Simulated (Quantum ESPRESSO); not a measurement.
# The (211) face of bcc Li (12-atom slab): surface electronic structure

Aim: the bands that angle-resolved photoemission would see on the (211) face of bcc Li (12-atom slab), and the vacuum level.

Main program and level: Quantum ESPRESSO 7.5; DFT, PBEsol, plane waves, ultrasoft GBRV pseudopotentials, scalar-relativistic.

**1. Set-up**

The structure is cubic, space group Im-3m (No. 229). Conventional cell: a = 3.509 Å, b = 3.509 Å, c = 3.509 Å, α = 90.00°, β = 90.00°, γ = 90.00°. Nearest to Li lie 8 Li at 3.04 Å.

**2. The crystal that the slab is cut from: self-consistent run**

The crystal itself, as given and without relaxation, is the reference for what the surface changes.

The input, scf.in:

```
&control
  calculation = 'scf'
  prefix = 'pes'
  outdir = './tmp'
  pseudo_dir = './pp'
  tprnfor = .true.
  tstress = .true.
/
&system
  ibrav = 0
  nat = 1
  ntyp = 1
  ecutwfc = 40.0
  ecutrho = 200.0
  occupations = 'smearing'
  nbnd = 14
  smearing = 'fd'
  degauss = 0.00367
/
&electrons
  conv_thr = 6e-09
  mixing_beta = 0.5
  electron_maxstep = 120
/
ATOMIC_SPECIES
Li 6.9400 li_pbesol_v1.4.uspp.F.UPF
CELL_PARAMETERS angstrom
 -1.754650000 1.754650000 1.754650000
 1.754650000 -1.754650000 1.754650000
 1.754650000 1.754650000 -1.754650000
ATOMIC_POSITIONS crystal
Li 0.000000000 0.000000000 0.000000000
K_POINTS automatic
16 16 16 0 0 0
```

Launch:

```console
$ OMP_NUM_THREADS=1 mpirun -n 4 pw.x -nk 4 -in scf.in > scf.out
```

The program printed:

```text
Program PWSCF v.7.5 starts

     This program is part of the open-source Quantum ESPRESSO suite
     for quantum simulation of materials; please cite
         "P. Giannozzi et al., J. Phys.:Condens. Matter 21 395502 (2009);
         "P. Giannozzi et al., J. Phys.:Condens. Matter 29 465901 (2017);
         "P. Giannozzi et al., J. Chem. Phys. 152 154105 (2020);
          URL
     in publications or presentations arising from this work. More details at

     Parallel version (MPI & OpenMP), running on       4 processor cores
     Number of MPI processes:                 4
     Threads/MPI process:                     1

     MPI processes distributed on     1 nodes
     160464 MiB available memory on the printing compute node when the environment starts

     Current dimensions of program PWSCF are:
     Max number of different atomic species (ntypx) = 10
     Max number of k-points (npk) =  40000
     Max angular momentum in pseudopotentials (lmaxx) =  4
     Message from routine setup:
     using ibrav=0 with symmetry is DISCOURAGED, use correct ibrav instead

     K-points division:     npool     =       4
     Subspace diagonalization in iterative solution of the eigenvalue problem:
     a serial algorithm will be used

     G-vector sticks info
     --------------------
     sticks:   dense  smooth     PW     G-vecs:    dense   smooth      PW
     Sum         487     399    159                 6963     5017    1253

     Using Slab Decomposition

     bravais-lattice index     =            0
     lattice parameter (alat)  =       5.7431  a.u.
     unit-cell volume          =     145.8237 (a.u.)^3
     number of atoms/cell      =            1
     number of atomic types    =            1
     number of electrons       =         3.00
     number of Kohn-Sham states=           14
     kinetic-energy cutoff     =      40.0000  Ry
     charge density cutoff     =     200.0000  Ry
     scf convergence threshold =      6.0E-09
     mixing beta               =       0.5000
     number of iterations used =            8  plain     mixing
     Exchange-correlation= SLA  PW   PSX  PSC
                           (   1   4  10   8   0   0   0)

     celldm(1)=   5.743148  celldm(2)=   0.000000  celldm(3)=   0.000000
     celldm(4)=   0.000000  celldm(5)=   0.000000  celldm(6)=   0.000000

     crystal axes: (cart. coord. in units of alat)
               a(1) = (  -0.577350   0.577350   0.577350 )
               a(2) = (   0.577350  -0.577350   0.577350 )
               a(3) = (   0.577350   0.577350  -0.577350 )

     reciprocal axes: (cart. coord. in units 2 pi/alat)
               b(1) = ( -0.000000  0.866025  0.866025 )
               b(2) = (  0.866025 -0.000000  0.866025 )
               b(3) = (  0.866025  0.866025  0.000000 )

     PseudoPot. # 1 for Li read from file:
     ./pp/li_pbesol_v1.4.uspp.F.UPF
     Pseudo is Ultrasoft, Zval =  3.0
     Generated by new atomic code, or converted to UPF format
     Using radial grid of  751 points,  5 beta functions with:
                l(1) =   0
                l(2) =   0
                l(3) =   0
                l(4) =   1
                l(5) =   1
     Q(r) pseudized with 10 coefficients,  rinner =    1.150   1.150   1.150

     atomic species   valence    mass     pseudopotential
     Li                3.00     6.94000     Li( 1.00)

     48 Sym. Ops., with inversion, found

   Cartesian axes

     site n.     atom                  positions (alat units)
         1        Li     tau(   1) = (   0.0000000   0.0000000   0.0000000  )

     number of k points=   145  Fermi-Dirac smearing, width (Ry)=  0.0037

     Number of k-points >= 100: set verbosity='high' to print them.

     Dense  grid:     6963 G-vectors     FFT dimensions: (  25,  25,  25)

     Smooth grid:     5017 G-vectors     FFT dimensions: (  24,  24,  24)

     Estimated max dynamical RAM per process >      11.19 MB

     Estimated total dynamical RAM >      39.66 MB

     Initial potential from superposition of free atoms

     starting charge       2.5492, renormalised to       3.0000
     Starting wfcs are    5 randomized atomic wfcs +    9 random wfcs

     total cpu time spent up to now is        0.8 secs

     per-process dynamical memory:    14.1 Mb

     Self-consistent Calculation

     iteration #  1     ecut=    40.00 Ry     beta= 0.50
     Davidson diagonalization with overlap
     ethr =  1.00E-02,  avg # of iterations =  6.4

     total cpu time spent up to now is        1.5 secs

     total energy              =     -14.38544208 Ry
     estimated scf accuracy    <       0.16759677 Ry

     iteration #  2     ecut=    40.00 Ry     beta= 0.50
     Davidson diagonalization with overlap
     ethr =  5.59E-03,  avg # of iterations =  1.0

     total cpu time spent up to now is        1.8 secs

     total energy              =     -14.36681063 Ry
     estimated scf accuracy    <       0.03058822 Ry

     iteration #  3     ecut=    40.00 Ry     beta= 0.50
     Davidson diagonalization with overlap
     ethr =  1.02E-03,  avg # of iterations =  1.1

     total cpu time spent up to now is        2.1 secs

     total energy              =     -14.36967558 Ry
     estimated scf accuracy    <       0.00009222 Ry

     iteration #  4     ecut=    40.00 Ry     beta= 0.50
     Davidson diagonalization with overlap
     ethr =  3.07E-06,  avg # of iterations =  5.6

     total cpu time spent up to now is        2.6 secs

     total energy              =     -14.36990148 Ry
     estimated scf accuracy    <       0.00000132 Ry

     iteration #  5     ecut=    40.00 Ry     beta= 0.50
     Davidson diagonalization with overlap
     ethr =  4.42E-08,  avg # of iterations =  1.7

     total cpu time spent up to now is        2.9 secs

     total energy              =     -14.36990236 Ry
     estimated scf accuracy    <       0.00000017 Ry

     iteration #  6     ecut=    40.00 Ry     beta= 0.50
     Davidson diagonalization with overlap
     ethr =  5.72E-09,  avg # of iterations =  1.8

     total cpu time spent up to now is        3.2 secs

     total energy              =     -14.36990239 Ry
     estimated scf accuracy    <          6.3E-09 Ry

     iteration #  7     ecut=    40.00 Ry     beta= 0.50
     Davidson diagonalization with overlap
     ethr =  2.09E-10,  avg # of iterations =  1.4

     total cpu time spent up to now is        3.5 secs

     End of self-consistent calculation

     Number of k-points >= 100: set verbosity='high' to print the bands.

     the Fermi energy is     0.7402 ev

!    total energy              =     -14.36990239 Ry
     estimated scf accuracy    <          2.4E-09 Ry
     smearing contrib. (-TS)   =      -0.00031591 Ry
     internal energy E=F+TS    =     -14.36958648 Ry

     The total energy is F=E-TS. E is the sum of the following terms:
     one-electron contribution =      -9.85476312 Ry
     hartree contribution      =       3.69081460 Ry
     xc contribution           =      -3.26670576 Ry
     ewald contribution        =      -4.93893221 Ry

     convergence has been achieved in   7 iterations

     Forces acting on atoms (cartesian axes, Ry/au):

     atom    1 type  1   force =     0.00000000    0.00000000    0.00000000

     Total force =     0.000000     Total SCF correction =     0.000000

     Computing stress (Cartesian axis) and pressure

          total   stress  (Ry/bohr**3)                   (kbar)     P=       -8.05
  -0.00005473  -0.00000000   0.00000000           -8.05       -0.00        0.00
  -0.00000000  -0.00005473   0.00000000           -0.00       -8.05        0.00
   0.00000000   0.00000000  -0.00005473            0.00        0.00       -8.05

     XML data file, charge density, pseudopotentials, collected wavefunctions

     Called by init_run:

     Called by electrons:

     Called by c_bands:

     Called by *egterg:

     Called by h_psi:
                                        0.00s GPU  (     979 calls)

     General routines

     Parallel routines

=------------------------------------------------------------------------------=
   JOB DONE.
=------------------------------------------------------------------------------=
```

Elapsed: 4.2 s, on 4 MPI ranks of Intel Xeon Platinum 8488C (Sapphire Rapids), shared host; 16 s of CPU time.

Numbers from this step:

| Property | Result |
| --- | --- |
| free energy | -195.5125 eV |
| Fermi energy | 0.7402 eV |
| pressure | -0.805 GPa |

The run ends at a pressure of -0.81 GPa.

[end of part 1 of 7]

[Logs are printed without paths, hosts, clocks, repeated set-up lines and the standing remarks that a program may print on its own settings, such as how far it seeks lower states.]

[Hosts, paths, dates, database ids (printed as entryN), source tags and the programs' standing remarks are cut or masked in the printed files.]

[Maps of the electrostatic potential energy from the unnamed code leave out the sawtooth potential of an applied field or a dipole correction, so their vacuum need not be flat; work functions include it.]
